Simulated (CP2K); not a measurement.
# Near-edge X-ray absorption of carbon tetrachloride by TDDFT

Where do the core excitations of carbon tetrachloride lie (C K edge), and which settings decide that? Measured (soft X-ray absorption with high-harmonic source, Voigt fit, reported in Measurement of Coherent Vibrational Dynamics with X-ray Transient Absorption Spectroscopy Simultaneously at the Carbon K- and Chlorine L$_{2,3}$- Edges, arxiv:2405.05437, 2024): C 1s → 8t2* at 290.91 eV.

Method: linear-response TDDFT with core-valence separation, all-electron GAPW, in CP2K 2026.2.

Most raw output is cut from this account.

**1. Starting point**

Bond lengths: Cl1–C2 1.782 Å, C2–Cl3 1.782 Å, C2–Cl4 1.782 Å, C2–Cl5 1.782 Å. Angles: Cl1–C2–Cl3 109.5°, Cl1–C2–Cl4 109.5°, Cl1–C2–Cl5 109.5°, Cl3–C2–Cl4 109.5°, Cl3–C2–Cl5 109.5°, Cl4–C2–Cl5 109.5°.

**2. Relaxing the start structure**

The start structure is a rough guess, built from the bonding pattern.

run.inp

```
&GLOBAL
  PROJECT mol
  RUN_TYPE GEO_OPT
  PRINT_LEVEL LOW
  PREFERRED_DIAG_LIBRARY SCALAPACK
&END GLOBAL
&MOTION
  &GEO_OPT
    OPTIMIZER BFGS
    MAX_ITER 60
    MAX_FORCE 6.0E-4
    MAX_DR 6.0E-3
    RMS_DR 3.0E-3
  &END GEO_OPT
&END MOTION
&FORCE_EVAL
  &DFT
    BASIS_SET_FILE_NAME BASIS_MOLOPT_UZH
    POTENTIAL_FILE_NAME POTENTIAL_UZH
    CHARGE 0
    &MGRID
      CUTOFF 320
      REL_CUTOFF 40
    &END MGRID
    &SCF
      EPS_SCF 1.0E-6
      MAX_SCF 60
    &END SCF
    &XC
      &XC_FUNCTIONAL PBE
      &END XC_FUNCTIONAL
    &END XC
  &END DFT
  &SUBSYS
    &CELL
      ABC 10 10 10
      PERIODIC XYZ
    &END CELL
    &TOPOLOGY
      &CENTER_COORDINATES
      &END CENTER_COORDINATES
    &END TOPOLOGY
    &COORD
      Cl    1.357600   -1.150300   -0.091600
      C    -0.000000    0.000000    0.000000
      Cl    0.631800    1.666000   -0.005500
      Cl   -1.071900   -0.233300   -1.404000
      Cl   -0.917400   -0.282300    1.501100
    &END COORD
    &KIND Cl
      BASIS_SET TZV2P-MOLOPT-PBE-GTH-q7
      POTENTIAL GTH-PBE-q7
    &END KIND
    &KIND C
      BASIS_SET TZV2P-MOLOPT-PBE-GTH-q4
      POTENTIAL GTH-PBE-q4
    &END KIND
  &END SUBSYS
&END FORCE_EVAL
```

Command:

```
> OMP_NUM_THREADS=2 cp2k.psmp -i run.inp -o run.out
```

Wall time 16 s (2 threads of Arm Neoverse V1, shared host); peak memory 0.58 GiB.

The optimisation converged. Bond lengths (Å): Cl1–C2 1.783, C2–Cl3 1.783, C2–Cl4 1.783, C2–Cl5 1.783.

**3. C K edge, PBEh(45%), aug-pc-1**

One atom of each bonding pattern is excited: C2 (bonded to 4 Cl).

run.inp

```
&GLOBAL
  PROJECT mol
  RUN_TYPE ENERGY
  PRINT_LEVEL LOW
  PREFERRED_DIAG_LIBRARY SCALAPACK
&END GLOBAL
&FORCE_EVAL
  &DFT
    BASIS_SET_FILE_NAME EMSL_BASIS_SETS
    POTENTIAL_FILE_NAME POTENTIAL
    AUTO_BASIS RI_XAS MEDIUM
    CHARGE 0
    &MGRID
      CUTOFF 300
      REL_CUTOFF 50
      NGRIDS 5
    &END MGRID
    &QS
      METHOD GAPW
    &END QS
    &POISSON
      PERIODIC NONE
      PSOLVER WAVELET
    &END POISSON
    &SCF
      SCF_GUESS ATOMIC
      EPS_SCF 1.0E-07
      MAX_SCF 60
    &END SCF
    &XC
      &XC_FUNCTIONAL
        &HYB_GGA_XC_PBEH
          _BETA 0.45
        &END HYB_GGA_XC_PBEH
      &END XC_FUNCTIONAL
      &HF
        FRACTION 0.45
        &MEMORY
          MAX_MEMORY 3600
        &END MEMORY
      &END HF
    &END XC
    &XAS_TDP
      &DONOR_STATES
        DEFINE_EXCITED BY_INDEX
        ATOM_LIST 2
        STATE_TYPES 1s
        N_SEARCH 21
        LOCALIZE
      &END DONOR_STATES
      TAMM_DANCOFF T
      N_EXCITED 30
      GRID C 150 200
      &KERNEL
        RI_REGION 3
        &XC_FUNCTIONAL
          &HYB_GGA_XC_PBEH
            _BETA 0.45
          &END HYB_GGA_XC_PBEH
        &END XC_FUNCTIONAL
        &EXACT_EXCHANGE
          FRACTION 0.45
        &END EXACT_EXCHANGE
      &END KERNEL
    &END XAS_TDP
    &LOCALIZE
    &END LOCALIZE
  &END DFT
  &SUBSYS
    &CELL
      ABC 11 11 11
      PERIODIC NONE
    &END CELL
    &TOPOLOGY
      &CENTER_COORDINATES
      &END CENTER_COORDINATES
    &END TOPOLOGY
    &COORD
      Cl    1.358632   -1.150867   -0.091636
      C    -0.000021   -0.000266   -0.000050
      Cl    0.631978    1.666725   -0.005483
      Cl   -1.072667   -0.233270   -1.404786
      Cl   -0.917923   -0.282322    1.501955
    &END COORD
    &KIND Cl
      BASIS_SET aug-pc-1
      POTENTIAL ALL
    &END KIND
    &KIND C
      BASIS_SET aug-pc-1
      POTENTIAL ALL
    &END KIND
  &END SUBSYS
&END FORCE_EVAL
```

Wall time 46 s (2 threads); peak memory 1.3 GiB; 69 s of CPU time.

131 basis functions. The leading line of an atom is its first one with 35 % of the strongest within 2.5 eV of its lowest line over the strength cut. The first lines with a strength over 0.0015, states within 0.01 eV together:

```csv
atom,energy (eV),states,"strength, one atom"
C2 (bonded to 4 Cl),286.73,3,0.2408
,294.94,3,0.0219
,295.41,3,0.0064
,297.30,3,0.0045
,298.30,1,0.0018
```

On this uncorrected scale the thresholds (GW2X ionisation energy less its shift, from the run below) lie at C2 292.7 eV; lines above them are discretised continuum.

Broadened with Gaussians of full width 0.5 eV, alike atoms added (oscillator strength per eV; rows of zeros left out):

```csv
E (eV),sum
286.00,0.001
286.25,0.035
286.50,0.247
286.75,0.448
287.00,0.207
287.25,0.024
287.50,0.001
293.25,0.001
293.50,0.002
293.75,0.002
294.50,0.005
294.75,0.028
295.00,0.041
295.25,0.023
295.50,0.012
295.75,0.004
297.00,0.003
297.25,0.008
297.50,0.005
297.75,0.001
298.00,0.001
298.25,0.003
```

**4. GW2X correction, C K edge**

Changed: GW2X switched on. The orbitals of the earlier run with this functional and basis are copied in, so most of the SCF is skipped.

run.inp: that of step 3 with these lines changed.

```diff
@@ -25,3 +25,3 @@
     &SCF
-      SCF_GUESS ATOMIC
+      SCF_GUESS RESTART
       EPS_SCF 1.0E-07
@@ -64,2 +64,4 @@
       &END KERNEL
+      &GW2X
+      &END GW2X
     &END XAS_TDP
```

Run time: 27 s. Hardware: 2 threads; peak memory 1.3 GiB.

The closing ENERGY line (-1875.753 Ha) differs from the SCF total energy (-1878.335 Ha); it is printed after the GW2X step and isn't used here.

Against PBEh(45%) in aug-pc-1, the leading line moves by +3.90 eV, to 290.63 eV.

```csv
atom,GW2X shift (eV),core ionisation energy (eV),leading line (eV),term value (eV)
C2,3.90,296.59,290.63,5.96
```

**5. Another functional, C K edge**

Changed: functional from PBEh(45%) to BHandHLYP.

run.inp: that of step 3 with these lines changed.

```diff
@@ -31,8 +31,7 @@
       &XC_FUNCTIONAL
-        &HYB_GGA_XC_PBEH
-          _BETA 0.45
-        &END HYB_GGA_XC_PBEH
+        &HYB_GGA_XC_BHANDHLYP
+        &END HYB_GGA_XC_BHANDHLYP
       &END XC_FUNCTIONAL
       &HF
-        FRACTION 0.45
+        FRACTION 0.5
         &MEMORY
@@ -56,8 +55,7 @@
         &XC_FUNCTIONAL
-          &HYB_GGA_XC_PBEH
-            _BETA 0.45
-          &END HYB_GGA_XC_PBEH
+          &HYB_GGA_XC_BHANDHLYP
+          &END HYB_GGA_XC_BHANDHLYP
         &END XC_FUNCTIONAL
         &EXACT_EXCHANGE
-          FRACTION 0.45
+          FRACTION 0.5
         &END EXACT_EXCHANGE
```

The job ended after 40 s (2 threads; peak memory 1.3 GiB; 63 s of CPU time).

Against PBEh(45%) in aug-pc-1, the leading line moves by +1.79 eV, to 288.52 eV; the strength of C2's goes from 0.2408 to 0.2517. The next line of C2 over the strength cut lies 7.05 eV higher, against 8.21.

**6. Another functional, C K edge**

Changed: functional from PBEh(45%) to PBE0.

run.inp: that of step 3 with these lines changed.

```diff
@@ -32,3 +32,2 @@
         &HYB_GGA_XC_PBEH
-          _BETA 0.45
         &END HYB_GGA_XC_PBEH
@@ -36,3 +35,3 @@
       &HF
-        FRACTION 0.45
+        FRACTION 0.25
         &MEMORY
@@ -57,3 +56,2 @@
           &HYB_GGA_XC_PBEH
-            _BETA 0.45
           &END HYB_GGA_XC_PBEH
@@ -61,3 +59,3 @@
         &EXACT_EXCHANGE
-          FRACTION 0.45
+          FRACTION 0.25
         &END EXACT_EXCHANGE
```

Elapsed: 40 s, on 2 threads; peak memory 1.3 GiB.

Against PBEh(45%) in aug-pc-1, the leading line moves by -5.28 eV, to 281.45 eV; the strength of C2's goes from 0.2408 to 0.2030. The next line of C2 over the strength cut lies 4.97 eV higher, against 8.21.

**7. Another basis, C K edge**

Changed: basis from aug-pc-1 to pc-1.

run.inp: that of step 3 with these lines changed.

```diff
@@ -85,3 +85,3 @@
     &KIND Cl
-      BASIS_SET aug-pc-1
+      BASIS_SET pc-1
       POTENTIAL ALL
@@ -89,3 +89,3 @@
     &KIND C
-      BASIS_SET aug-pc-1
+      BASIS_SET pc-1
       POTENTIAL ALL
```

Elapsed: 25 s, on 2 threads; peak memory 1.1 GiB; 38 s of CPU time.

Against PBEh(45%) in aug-pc-1, the leading line moves by -0.18 eV, to 286.55 eV. The next line of C2 over the strength cut lies 11.59 eV higher, against 8.21.

```csv
atom,energy (eV),states,"strength, one atom"
C2 (bonded to 4 Cl),286.55,3,0.2495
,298.14,3,0.1191
,302.58,3,0.0083
,303.31,3,0.0074
```

**8. Full TDDFT, C K edge**

Changed: the Tamm–Dancoff approximation dropped. The orbitals of the earlier run with this functional and basis are copied in, so most of the SCF is skipped.

run.inp: that of step 3 with these lines changed.

```diff
@@ -25,3 +25,3 @@
     &SCF
-      SCF_GUESS ATOMIC
+      SCF_GUESS RESTART
       EPS_SCF 1.0E-07
@@ -50,3 +50,3 @@
       &END DONOR_STATES
-      TAMM_DANCOFF T
+      TAMM_DANCOFF F
       N_EXCITED 30
```

It took 26 s on 2 threads; peak memory 1.3 GiB.

Against PBEh(45%) in aug-pc-1, the leading lines stay where they were.

**9. The C K edge level by level**

```csv
level,exact exchange (%),C2 (eV)
PBE0,25,281.45
PBEh(45%),45,286.73
BHandHLYP,50,288.52
PBEh(45%) + GW2X,45,290.63
```

Leading lines.

**10. Against the measurement, C K edge**

Computed minus measured (eV); the lines are matched by atom and order, which is our assignment:

```csv
level,"C 1s → 8t2*, 290.91 eV"
PBE0,-9.46
PBEh(45%),-4.18
BHandHLYP,-2.39
PBEh(45%) + GW2X,-0.28
"PBEh(45%), pc-1",-4.36
"PBEh(45%), full TDDFT",-4.18
```

**11. Summary of results**

```
C 1s ionisation energy, PBEh(45%) + GW2X  : C2 296.59 eV
C K edge, leading lines, PBEh(45%) + GW2X : C2 290.63 eV
```

In words: Against the measurement, PBEh(45%) + GW2X comes nearest (0.28 eV off). One molecule doesn't rank the functionals. At the C K edge the leading line of C2 moves from 281.4 eV (PBE0) to 288.5 eV (BHandHLYP); with GW2X it lies at 290.6 eV (PBEh(45%)). Lines are vertical, at one geometry, with no vibrational structure. GW2X ionisation energies and lines can be off by 1 to 2 eV either way, and a good line position may hide errors that cancel. These values hold no scalar relativity, about 0.1 eV for C 1s. Rydberg lines, and the discretised continuum above threshold, depend on the basis and the box.

[Logs are printed without paths, hosts, clocks, repeated set-up lines and the standing remarks that a program may print on its own settings, such as how far it seeks lower states.]

[Hosts, paths, dates, database ids (printed as entryN), source tags and the programs' standing remarks are cut or masked in the printed files.]
